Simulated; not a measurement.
# The vacancy V_Mg in MgO (Fm-3m) at charge −1

One charge state (−1) of a vacancy in MgO (Fm-3m), run in a cell of 54 host atoms with 1 Mg taken out.

Calculated with an electronic-structure code; plane-wave PAW DFT, r2SCAN; relaxation and single points of a defect supercell at fixed charge in a uniform background.

### 1. The structure

The cell holds 53 atoms: 26 Mg and 27 O. Cell: a = 9.193 Å, b = 9.193 Å, c = 9.193 Å, α = 60.0°, β = 60.0°, γ = 60.0°. It derives from MgO (space group Fm-3m). Nearest the centre at fractional (0.667, 0.667, 0.333): O28 at 2.17 Å, O32 at 2.17 Å, O44 at 2.17 Å, O34 at 2.17 Å, O50 at 2.17 Å, O46 at 2.17 Å, Mg35 at 3.06 Å, Mg47 at 3.06 Å. The cell carries charge −1.

Screening for the image-charge correction: ε∞ = 3.24, ε0 = 10.37, from a response run on this crystal (DFPT, PBEsol) at that run's own cell.

The relaxed host is scaled by +3.0 % along all axes; the dielectric constants are those of the unstrained host.

The cell's shortest repeat is 9.2 Å.

Spin is on, and the cell's moment is fixed at 1 μB.

### 2. Relaxing the atoms, r2SCAN

Random displacements of about 0.05 Å break the site symmetry at the start, so that the relaxation can reach a distorted minimum if there is one. Forces are taken at one point at (¼, ¼, ¼). The cell holds 1 electron more than the neutral one, with a uniform background that keeps it neutral on the whole. The electron count is odd, so at least one spin is unpaired; this run locks the moment at 1 μB.

qm1_M1.relax/input.yaml reads:

```yaml
crystal:
  lattice:
    - [0.0, 6.5005802, 6.5005802]
    - [6.5005802, 0.0, 6.5005802]
    - [6.5005802, 6.5005802, 0.0]
  atoms:
    - { symbol: Mg, position: [0.0, 0.0, 0.0] }
    - { symbol: O, position: [0.16666667, 0.16666667, 0.16666667] }
    - { symbol: Mg, position: [0.0, 0.0, 0.33333333] }
    - { symbol: O, position: [0.16666667, 0.16666667, 0.5] }
    - { symbol: Mg, position: [0.0, 0.0, 0.66666667] }
    - { symbol: O, position: [0.16666667, 0.16666667, 0.83333333] }
    - { symbol: Mg, position: [0.0, 0.33333333, 0.0] }
    - { symbol: O, position: [0.16666667, 0.5, 0.16666667] }
    - { symbol: Mg, position: [0.0, 0.33333333, 0.33333333] }
    - { symbol: O, position: [0.16666667, 0.5, 0.5] }
    - { symbol: Mg, position: [0.0, 0.33333333, 0.66666667] }
    - { symbol: O, position: [0.16666667, 0.5, 0.83333333] }
    - { symbol: Mg, position: [0.0, 0.66666667, 0.0] }
    - { symbol: O, position: [0.16666667, 0.83333333, 0.16666667] }
    - { symbol: Mg, position: [0.0, 0.66666667, 0.33333333] }
    - { symbol: O, position: [0.16666667, 0.83333333, 0.5] }
    - { symbol: Mg, position: [0.0, 0.66666667, 0.66666667] }
    - { symbol: O, position: [0.16666667, 0.83333333, 0.83333333] }
    - { symbol: Mg, position: [0.33333333, 0.0, 0.0] }
    - { symbol: O, position: [0.5, 0.16666667, 0.16666667] }
    - { symbol: Mg, position: [0.33333333, 0.0, 0.33333333] }
    - { symbol: O, position: [0.5, 0.16666667, 0.5] }
    - { symbol: Mg, position: [0.33333333, 0.0, 0.66666667] }
    - { symbol: O, position: [0.5, 0.16666667, 0.83333333] }
    - { symbol: Mg, position: [0.33333333, 0.33333333, 0.0] }
    - { symbol: O, position: [0.5, 0.5, 0.16666667] }
    - { symbol: Mg, position: [0.33333333, 0.33333333, 0.33333333] }
    - { symbol: O, position: [0.5, 0.5, 0.5] }
    - { symbol: Mg, position: [0.33333333, 0.33333333, 0.66666667] }
    - { symbol: O, position: [0.5, 0.5, 0.83333333] }
    - { symbol: Mg, position: [0.33333333, 0.66666667, 0.0] }
    - { symbol: O, position: [0.5, 0.83333333, 0.16666667] }
    - { symbol: Mg, position: [0.33333333, 0.66666667, 0.33333333] }
    - { symbol: O, position: [0.5, 0.83333333, 0.5] }
    - { symbol: Mg, position: [0.33333333, 0.66666667, 0.66666667] }
    - { symbol: O, position: [0.5, 0.83333333, 0.83333333] }
    - { symbol: Mg, position: [0.66666667, 0.0, 0.0] }
    - { symbol: O, position: [0.83333333, 0.16666667, 0.16666667] }
    - { symbol: Mg, position: [0.66666667, 0.0, 0.33333333] }
    - { symbol: O, position: [0.83333333, 0.16666667, 0.5] }
    - { symbol: Mg, position: [0.66666667, 0.0, 0.66666667] }
    - { symbol: O, position: [0.83333333, 0.16666667, 0.83333333] }
    - { symbol: Mg, position: [0.66666667, 0.33333333, 0.0] }
    - { symbol: O, position: [0.83333333, 0.5, 0.16666667] }
    - { symbol: Mg, position: [0.66666667, 0.33333333, 0.33333333] }
    - { symbol: O, position: [0.83333333, 0.5, 0.5] }
    - { symbol: Mg, position: [0.66666667, 0.33333333, 0.66666667] }
    - { symbol: O, position: [0.83333333, 0.5, 0.83333333] }
    - { symbol: Mg, position: [0.66666667, 0.66666667, 0.0] }
    - { symbol: O, position: [0.83333333, 0.83333333, 0.16666667] }
    - { symbol: O, position: [0.83333333, 0.83333333, 0.5] }
    - { symbol: Mg, position: [0.66666667, 0.66666667, 0.66666667] }
    - { symbol: O, position: [0.83333333, 0.83333333, 0.83333333] }
  host:
    repeats: [3, 3, 3]
    atoms:
      - { symbol: Mg, position: [0.0, 0.0, 0.0] }
      - { symbol: O, position: [0.5, 0.5, 0.5] }
total_charge: -1
basis:
  ecutwfc: 500
  xc_grid: 2
hamiltonian:
  xc: r2scan
  pseudopotentials: { kind: paw, paw: { folder: soft_1 } }
kpoints:
  mp_grid: { grid: [1, 1, 1], shift: [0.25, 0.25, 0.25] }
magnetization:
  spin_polarized: true
  initial_magnetization: 1
  spin_locking: { lock_magnetization: hard }
scf:
  occupations: { method: fixed }
  max_iter: 60
output:
  forces: true
  charged_corrections:
    epsilon: 3.24
    static_epsilon: 10.37
    defect_position: [0.666667, 0.666667, 0.333333]
relax:
  f_tol: 0.02
  max_steps: 80
  random_displacement: { amplitude: 0.05, seed: 2184 }
checkpoint:
  write: "../qm1_M1.relax.run"
  compress: false
  write_wavefunctions: true
  write_every: 100000
```

Launch:

```console
$ dft run input.yaml --threads 4 --pin off --max-ram 7536MiB --backend cpu --events-out ev --progress --plain --runs-dir out
```

Numbers of over 12 decimals in the logs are rounded to 6 here.

The program printed:

```text
[... repeated set-up lines and file paths are left out, and long positions are rounded to six places ...]
Warning: This run holds its total moment fixed (magnetization.spin_locking.lock_magnetization: hard) and mixes its density by anderson or broyden (scf.mixing.algorithm, typed or taken by auto). [...]
Engine: dft, aarch64-unknown-linux-gnu
Pseudopotentials: kind: paw
Pseudopotential: Mg, paw, valence charge 10, recommended cutoff 500 eV (meta_gga), soft_1/Mg.paw
Pseudopotential: O, paw, valence charge 6, recommended cutoff 500 eV (meta_gga), soft_1/O.paw
Functional definition: r2SCAN
  parameter k0 = 0.174
  parameter k1 = 0.065
  parameter a1 = 4.9479
  exchange = r2scan_x(k0 = k0, k1 = k1, a1 = a1)
  correlation = r2scan_c
Crystal: 53 atoms, lattice volume = 549.397 Å³
Basis set: ecut = 500 eV, 13851 PW (Γ), exchange–correlation on 144×144×144 points (8 copies of the dense FFT grid, shifted against one another)
Bands: 265, of which v1, the nominal top of the filled ones, is band 212 counted from 1 (211 counted from 0)
Symmetry: 1 space group operations
k-points: 1
Non-local potential: Mg, projectors of the file, l = 0: 3, l = 1: 2, l = 2: 1
Non-local potential: O, projectors of the file, l = 0: 2, l = 1: 2, l = 2: 1
PAW form: soft (Blöchl's): semilocal exchange-correlation on the pseudo side does not see the compensation charge
PAW frozen core: Mg, regenerated for the run's functional (the file was generated under x = pbe(κ = 0.804, μ = 0.219515), c = pbe(β = 0.066725))
PAW frozen core: O, regenerated for the run's functional (the file was generated under x = pbe(κ = 0.804, μ = 0.219515), c = pbe(β = 0.066725))
PAW one-centre angular grid: Mg, 302 points (default); XC on 224 Gauss nodes
PAW one-centre angular grid: O, 302 points (default); XC on 160 Gauss nodes
Initial density: superposition of atomic densities (chi_scale 0.1, normalization cell, long waves kept (reshape's long-wave potential 0.30 eV rms))
Starting moments: Σ|m| = 1 μB on 53 of 53 sites
Initial wavefunctions: pseudopotential atomic-orbital guess
Functional: x = r2scan, c = r2scan; τ floored in thin density (d = 2e-4 eV/Å³)
SCF iter   1: F=—  HF=-65497.247024 eV  |F-HF|=—  |Δ(HF+E_count)|=         —  Δρ=4.05e-2 (↑3.48e-2 ↓4.05e-2)  dr2=1.62e1  dr2_τ=3.42e-1  dr2_m=2.80e-1  M=1.000 μB ∫|m|=1.069 μB  β_m=1.20  ethr=3.10e-3  ⟨swp⟩=4.0  Hψ=1518  notcnv=0  defer=102
preconditioner: auto → Resta (q_TF=auto, 2.612 Å⁻¹)  ε∞=3.1  [insulator: Δε(μ)=0.057 eV  Ē_g=15.922 eV  n_scr=168 (ndim 8)  ℏωp=23.2 eV  f_vac=0.003  ε∞_Penn≈3.1]
spin=Collinear: Resta preconditioning applied to the charge; magnetization (m = ρ↑ − ρ↓) channel mixes plain (no charge-response kernel on spin).
SCF iter   2: F=—  HF=-65503.273298 eV  |F-HF|=—  |Δ(HF+E_count)|=    6.03e0  Δρ=2.61e-2 (↑2.57e-2 ↓2.61e-2)  dr2=8.37e0  dr2_τ=1.00e-1  dr2_m=9.99e-2  M=1.000 μB ∫|m|=1.181 μB  β_m=1.20  ethr=3.10e-3  ⟨swp⟩=2.5  Hψ=842  notcnv=0  defer=103  κ⁻¹=1.0e0(r=1)
SCF iter   3: F=—  HF=-65505.982177 eV  |F-HF|=—  |Δ(HF+E_count)|=    2.71e0  Δρ=2.42e-2 (↑1.45e-2 ↓2.42e-2)  dr2=5.24e0  dr2_τ=9.82e-2  dr2_m=5.40e-1  M=1.000 μB ∫|m|=1.247 μB  β_m=1.20  ethr=1.98e-3  ⟨swp⟩=3.0  Hψ=839  notcnv=0  defer=103  κ⁻¹=5.4e-1(r=2)
SCF iter   4: F=—  HF=-65506.819368 eV  |F-HF|=—  |Δ(HF+E_count)|=   8.37e-1  Δρ=1.45e-2 (↑1.08e-2 ↓1.45e-2)  dr2=2.79e0  dr2_τ=3.45e-2  dr2_m=8.28e-2  M=1.000 μB ∫|m|=1.212 μB  β_m=1.20  ethr=1.24e-3  ⟨swp⟩=2.0  Hψ=657  notcnv=0  defer=103  κ⁻¹=8.6e-2(r=3)
SCF iter   5: F=—  HF=-65508.077863 eV  |F-HF|=—  |Δ(HF+E_count)|=    1.26e0  Δρ=1.88e-2 (↑4.62e-3 ↓1.88e-2)  dr2=2.47e0  dr2_τ=6.11e-2  dr2_m=4.27e-1  M=1.000 μB ∫|m|=1.268 μB  β_m=1.20  ethr=6.59e-4  ⟨swp⟩=2.0  Hψ=631  notcnv=0  defer=103  κ⁻¹=1.2e-2(r=4)
SCF iter   6: F=—  HF=-65508.134396 eV  |F-HF|=—  |Δ(HF+E_count)|=   5.65e-2  Δρ=1.84e-2 (↑2.94e-3 ↓1.84e-2)  dr2=2.60e0  dr2_τ=4.43e-2  dr2_m=4.07e-1  M=1.000 μB ∫|m|=1.237 μB  β_m=1.20  ethr=5.85e-4  ⟨swp⟩=2.0  Hψ=658  notcnv=0  defer=103  κ⁻¹=1.1e-2(r=5)
SCF iter   7: F=—  HF=-65508.109400 eV  |F-HF|=—  |Δ(HF+E_count)|=   2.50e-2  Δρ=1.62e-2 (↑2.88e-3 ↓1.62e-2)  dr2=2.07e0  dr2_τ=3.37e-2  dr2_m=3.07e-1  M=1.000 μB ∫|m|=1.226 μB  β_m=1.20  ethr=5.85e-4  ⟨swp⟩=1.0  Hψ=439  notcnv=0  defer=91  κ⁻¹=3.8e-4(r=6)
SCF iter   8: F=—  HF=-65508.039063 eV  |F-HF|=—  |Δ(HF+E_count)|=   7.03e-2  Δρ=8.84e-3 (↑2.19e-3 ↓8.84e-3)  dr2=6.52e-1  dr2_τ=9.03e-3  dr2_m=9.04e-2  M=1.000 μB ∫|m|=1.196 μB  β_m=1.20  ethr=4.89e-4  ⟨swp⟩=2.0  Hψ=543  notcnv=0  defer=102  κ⁻¹=3.2e-4(r=7)
SCF iter   9: F=—  HF=-65508.037692 eV  |F-HF|=—  |Δ(HF+E_count)|=   1.37e-3  Δρ=8.19e-3 (↑2.16e-3 ↓8.19e-3)  dr2=5.77e-1  dr2_τ=7.57e-3  dr2_m=7.53e-2  M=1.000 μB ∫|m|=1.194 μB  β_m=1.20  ethr=1.54e-4  ⟨swp⟩=1.0  Hψ=501  notcnv=0  defer=98  κ⁻¹=3.1e-5(r=8)
SCF iter  10: F=—  HF=-65508.067316 eV  |F-HF|=—  |Δ(HF+E_count)|=   2.96e-2  Δρ=1.14e-2 (↑1.89e-3 ↓1.14e-2)  dr2=8.80e-1  dr2_τ=1.82e-2  dr2_m=1.69e-1  M=1.000 μB ∫|m|=1.228 μB  β_m=1.20  ethr=1.36e-4  ⟨swp⟩=2.0  Hψ=530  notcnv=0  defer=102  κ⁻¹=3.5e-5(r=8)
SCF iter  11: F=—  HF=-65508.116438 eV  |F-HF|=—  |Δ(HF+E_count)|=   4.91e-2  Δρ=1.34e-2 (↑1.28e-3 ↓1.34e-2)  dr2=1.24e0  dr2_τ=2.34e-2  dr2_m=2.25e-1  M=1.000 μB ∫|m|=1.237 μB  β_m=1.20  ethr=1.36e-4  ⟨swp⟩=2.0  Hψ=531  notcnv=0  defer=103  κ⁻¹=3.3e-5(r=8)
SCF iter  12: F=—  HF=-65508.095070 eV  |F-HF|=—  |Δ(HF+E_count)|=   2.14e-2  Δρ=1.18e-2 (↑1.19e-3 ↓1.18e-2)  dr2=9.76e-1  dr2_τ=1.74e-2  dr2_m=1.71e-1  M=1.000 μB ∫|m|=1.231 μB  β_m=1.20  ethr=1.36e-4  ⟨swp⟩=1.5  Hψ=502  notcnv=0  defer=93  κ⁻¹=3.4e-5(r=8)
SCF iter  13: F=—  HF=-65508.080405 eV  |F-HF|=—  |Δ(HF+E_count)|=   1.47e-2  Δρ=9.88e-3 (↑1.06e-3 ↓9.88e-3)  dr2=7.25e-1  dr2_τ=1.22e-2  dr2_m=1.20e-1  M=1.000 μB ∫|m|=1.207 μB  β_m=1.20  ethr=1.36e-4  ⟨swp⟩=1.5  Hψ=592  notcnv=0  defer=97  κ⁻¹=3.8e-5(r=8)
SCF iter  14: F=—  HF=-65508.070532 eV  |F-HF|=—  |Δ(HF+E_count)|=   9.87e-3  Δρ=8.73e-3 (↑7.89e-4 ↓8.73e-3)  dr2=5.77e-1  dr2_τ=9.27e-3  dr2_m=9.33e-2  M=1.000 μB ∫|m|=1.194 μB  β_m=1.20  ethr=1.36e-4  ⟨swp⟩=1.0  Hψ=439  notcnv=0  defer=94  κ⁻¹=5.3e-5(r=8)
SCF iter  15: F=—  HF=-65508.062395 eV  |F-HF|=—  |Δ(HF+E_count)|=   8.14e-3  Δρ=7.49e-3 (↑6.06e-4 ↓7.49e-3)  dr2=4.24e-1  dr2_τ=6.74e-3  dr2_m=6.90e-2  M=1.000 μB ∫|m|=1.190 μB  β_m=1.20  ethr=1.36e-4  ⟨swp⟩=1.0  Hψ=439  notcnv=0  defer=91  κ⁻¹=6.0e-5(r=8)
SCF iter  16: F=—  HF=-65508.074557 eV  |F-HF|=—  |Δ(HF+E_count)|=   1.22e-2  Δρ=1.05e-2 (↑4.47e-4 ↓1.05e-2)  dr2=7.79e-1  dr2_τ=1.33e-2  dr2_m=1.39e-1  M=1.000 μB ∫|m|=1.223 μB  β_m=1.20  ethr=1.00e-4  ⟨swp⟩=2.0  Hψ=447  notcnv=0  defer=98  κ⁻¹=6.8e-5(r=8)
[...]
SCF iter   7: F=—  HF=-65510.054980 eV  |F-HF|=—  |Δ(HF+E_count)|=   4.73e-6  Δρ=5.16e-5 (↑1.54e-5 ↓5.16e-5)  dr2=2.27e-5  dr2_τ=3.64e-7  dr2_m=3.03e-6  M=1.000 μB ∫|m|=1.180 μB  β_m=1.20  ethr=4.34e-8  ⟨swp⟩=1.0  Hψ=438  notcnv=0  defer=92  κ⁻¹=4.5e-4(r=6)
SCF iter   8: F=—  HF=-65510.054617 eV  |F-HF|=—  |Δ(HF+E_count)|=   3.63e-4  Δρ=2.27e-5 (↑7.92e-6 ↓2.27e-5)  dr2=4.38e-6  dr2_τ=8.20e-8  dr2_m=5.47e-7  M=1.000 μB ∫|m|=1.180 μB  β_m=1.20  ethr=5.37e-9  ⟨swp⟩=2.0  Hψ=539  notcnv=0  defer=92  κ⁻¹=9.0e-5(r=7)
SCF iter   9: F=—  HF=-65510.054617 eV  |F-HF|=—  |Δ(HF+E_count)|=   1.02e-7  Δρ=7.30e-6 (↑6.00e-6 ↓7.30e-6)  dr2=5.40e-7  dr2_τ=1.02e-8  dr2_m=3.17e-8  M=1.000 μB ∫|m|=1.180 μB  β_m=1.20  ethr=1.03e-9  ⟨swp⟩=1.5  Hψ=523  notcnv=0  defer=92  κ⁻¹=2.4e-5(r=8)
SCF iter  10: F=—  HF=-65510.054617 eV  |F-HF|=—  |Δ(HF+E_count)|=   1.68e-7  Δρ=4.11e-6 (↑2.74e-6 ↓4.11e-6)  dr2=1.39e-7  dr2_τ=3.12e-9  dr2_m=8.00e-9  M=1.000 μB ∫|m|=1.180 μB  β_m=1.20  ethr=1.28e-10  ⟨swp⟩=2.0  Hψ=566  notcnv=0  defer=92  κ⁻¹=1.0e-5(r=8)
SCF iter  11: F=—  HF=-65510.054617 eV  |F-HF|=—  |Δ(HF+E_count)|=   4.68e-8  Δρ=1.57e-6 (↑1.53e-6 ↓1.57e-6)  dr2=2.94e-8  dr2_τ=7.42e-10  dr2_m=1.36e-9  M=1.000 μB ∫|m|=1.180 μB  β_m=1.20  ethr=2.36e-11  ⟨swp⟩=3.0  Hψ=1292  notcnv=0  κ⁻¹=8.6e-6(r=8)
SCF iter  12: F=—  HF=-65510.054617 eV  |F-HF|=—  |Δ(HF+E_count)|=   1.53e-8  Δρ=1.03e-6 (↑5.49e-7 ↓1.03e-6)  dr2=9.73e-9  dr2_τ=1.87e-10  dr2_m=1.16e-9  M=1.000 μB ∫|m|=1.180 μB  β_m=1.20  ethr=6.96e-12  ⟨swp⟩=3.0  Hψ=1093  notcnv=0  κ⁻¹=3.0e-6(r=8)
SCF iter  13: F=-65510.054617 eV  HF=-65510.054617 eV  |F-HF|=1.52e-9  |Δ(HF+E_count)|=   2.51e-9  Δρ=4.86e-7 (↑3.23e-7 ↓4.86e-7)  dr2=1.77e-9  dr2_τ=3.71e-11  dr2_m=1.52e-10  M=1.000 μB ∫|m|=1.180 μB  ethr=2.30e-12  ⟨swp⟩=2.0  Hψ=961  notcnv=0
SCF 6 converged in 13 iterations: F = -65510.054617 eV  dr2 = 1.77e-9
relax step   6: F+E_penalty+E_count = -65510.05461710 eV  Δ(F+E_penalty+E_count) = -1.306e-3 eV  max|allowed force component| = 1.184e-2 eV/Å  Δτ_max = 0.0054 Å  (13 SCF iters, accepted)
NSCF: frozen V_eff on 1 k-points
the band table was solved once a step of the walk had ended and its energy, with any forces and stress, was formed, with the checks that follow a solve (2208 applications of the Hamiltonian). They found nothing against the state; [...]
iter 1 solved again at ethr=1.00e-12 eV; its pass at ethr=3.10e-3 eV (dr2=1.77e-9 eV) is discarded
SCF iter   1: F=—  HF=-65510.054617 eV  |F-HF|=—  |Δ(HF+E_count)|=         —  Δρ=4.86e-7 (↑3.22e-7 ↓4.86e-7)  dr2=1.78e-9  dr2_τ=3.75e-11  dr2_m=1.49e-10  M=1.000 μB ∫|m|=1.180 μB  β_m=1.20  ethr=1.00e-12  ⟨swp⟩=2.5  Hψ=1946  notcnv=0
SCF iter   2: F=-65510.054617 eV  HF=-65510.054617 eV  |F-HF|=4.51e-10  |Δ(HF+E_count)|=   1.05e-9  Δρ=4.56e-7 (↑2.73e-7 ↓4.56e-7)  dr2=1.60e-9  dr2_τ=3.28e-11  dr2_m=2.13e-10  M=1.000 μB ∫|m|=1.180 μB  ethr=1.00e-12  ⟨swp⟩=2.0  Hψ=904  notcnv=0
SCF 7 converged in 2 iterations: F = -65510.054617 eV  dr2 = 1.60e-9
NSCF: frozen V_eff on 1 k-points
the band table was solved once a step of the walk had ended and its energy, with any forces and stress, was formed, with the checks that follow a solve (1561 applications of the Hamiltonian). They found nothing against the state; [...]
SCF converged after 2 iterations
Stability not checked: this state was not tested for a lower state beside it, because the mixer in use, unlike msr1, does not test its closes by its own steps (another_mixer; see scf.mixing.algorithm and scf.lower_state_search)
Magnetization: 1.0000 μB (212.0000 up, 211.0000 down)
Absolute magnetization: 1.1793 μB (∫|ρ↑−ρ↓|, with the PAW one-centre terms)
Spin contamination: 0.0018 ħ² per cell (⟨S²⟩ above its minimum at these occupations)
Per-site moments (μB) at R_I (Å): [(-0.000146579, 0.831377), (0.046774, 0.890947), (-0.000409701, 0.890416), [... 50 left out ...]
Free energy (F): -65510.054617 eV
Harris-Foulkes:  -65510.054617 eV  (|F-HF|=4.51e-10)
Internal energy: -65510.054617 eV  (E = F + TS)
E sigma→0 (E₀):  -65510.054617 eV
Fermi energy:    6.427895 (↑ 6.357318, ↓ 6.427895) eV
--- Per-component energies (eV) ---
  E_band       = -8743.109512
  E_kinetic    = 6472.686927
  E_local      = -46970.509731  (includes V_loc(G=0)·N_el)
  E_nonlocal   = 6464.167602
  E_hartree    = 15783.004582
  E_xc         = -2622.070668
  E_vxc        = -3781.273115  (∫ρ·V_xc dr)
  E_paw        = -12367.601815  (= ΣΔE_a)
  E_vpaw       = -2739.258814  (= ΣTr[D̂ρ^β])
  E_aug_tail   = 0.003941  (compensation charges beyond the density's cutoff)
  E_vtau       = 245.064499  (kinetic-family band-sum trace: ∫τ·v_τ [+ j·A + Jᵃ·Aᵃ] dr)
  E_ewald      = -32268.191636
  E_core_change = -1.543820  (= ΣΔE_core)
  E_smearing   = -0.000000  (= −TS)
  E_closure    = -0.000000  (closes the sum)
  E_deformation_potential = -16.340065  (in the stress; not in F)
  Σ components = -65510.054617   (vs F -65510.054617, Δ=0.00e0)
--- Forces (eV/Å), atoms counted from 1 ---
  atom   1  Mg     0.00335662    -0.00179551     0.00451456
  atom   2  O     -0.00307096     0.00152186    -0.00006208
  [... 10 atoms left out ...]
  atom  13  Mg    -0.00529191     0.00324439    -0.00439016
  [... 14 atoms left out ...]
  atom  28  O     -0.00178899     0.00094492    -0.00137086
  [... 3 atoms left out ...]
  atom  32  O      0.00254443    -0.00158480    -0.00038001
  atom  33  Mg    -0.00160257     0.00319224    -0.00749795
  atom  34  O      0.00028349    -0.00199608     0.00199866
  [... 2 atoms left out ...]
  atom  37  Mg     0.00005820    -0.00644705     0.00741860
  [... 6 atoms left out ...]
  atom  44  O      0.00064635    -0.00021250     0.00253729
  [... 1 atom left out ...]
  atom  46  O      0.00031854     0.00421851     0.00121880
  [... 2 atoms left out ...]
  atom  49  Mg    -0.00575187     0.00056229    -0.00148623
  atom  50  O     -0.00324248     0.00094859    -0.00017838
  [... 3 atoms left out ...]
  max |Σ_I F_I| component: 1.44e-2 eV/Å
--- Charged-cell corrections in eV (Makov–Payne, q = -1.000 e, ε = 10.370) ---
  F (periodic)     = -65510.054617  (uncorrected; the corrections below are reported, never added to it)
  E_corr1          = +0.244843  (monopole, q²α_M/2εL)
  F Makov-Payne    = -65509.809774  (F + E_corr1; no measured alignment; for a localised charge, not one spread in a band: unchecked)
  no potential alignment in this run, which stands beside a crystal: run the host's input off dft write-host-input, and read the two finished runs by dft place-levels (neither reads a slab, a wire or a sheet, whose cell leaves a vacuum)
--- Band table (eV) ---
  k-point 0 ↑: bands = ["-69.1515", "-69.1510", "-69.1495", "-69.1492", [... 257 left out ...] "19.0672", "19.1571", "19.1708", "19.1820"]
  k-point 0 ↓: bands = ["-69.1516", "-69.1512", "-69.1497", "-69.1495", [... 257 left out ...] "19.1034", "19.1849", "19.1912", "19.2055"]
--- Relaxed structure (6 steps of the walk, 6 accepted, 0 SCFs on fresh bases) ---
  F+E_penalty+E_count = -65510.05461710 eV   max|allowed force component| = 1.184e-2 eV/Å
  atoms:
    - { symbol: Mg, position: [0.000619, 0.000983, -0.000488] }
    - { symbol: O, position: [0.166540, 0.167135, 0.166360] }
    [... 10 atoms left out ...]
    - { symbol: Mg, position: [-0.007179, 0.667377, 0.007607] }
    [... 14 atoms left out ...]
    - { symbol: O, position: [0.487711, 0.488382, 0.511964] }
    [... 3 atoms left out ...]
    - { symbol: O, position: [0.487931, 0.845140, 0.155033] }
    - { symbol: Mg, position: [0.341814, 0.666771, 0.333216] }
    - { symbol: O, position: [0.489026, 0.844437, 0.511055] }
    [... 2 atoms left out ...]
    - { symbol: Mg, position: [0.667273, -0.007505, 0.007301] }
    [... 6 atoms left out ...]
    - { symbol: O, position: [0.845427, 0.488611, 0.155512] }
    [... 1 atom left out ...]
    - { symbol: O, position: [0.846637, 0.487952, 0.511215] }
    [... 2 atoms left out ...]
    - { symbol: Mg, position: [0.666665, 0.667134, 0.006189] }
    - { symbol: O, position: [0.846569, 0.844993, 0.154573] }
    [... 3 atoms left out ...]
```

Run time: 5.2 min. Hardware: 4 threads of Arm Neoverse V1, shared host; peak memory 2.5 GiB; 20 min of CPU time.

[end of part 1 of 2]

[Logs are printed without paths, hosts, clocks, repeated set-up lines and the standing remarks that a program may print on its own settings, such as how far it seeks lower states.]

[Hosts, paths, dates, database ids (printed as entryN), source tags and the programs' standing remarks are cut or masked in the printed files.]

[A defect's name tells the site on which it was built; relaxed atoms can leave that site.]

[For some hosts the program warned that the k-mesh of the response run may be too coarse for force constants and the static dielectric constant; such warnings are not shown here.]
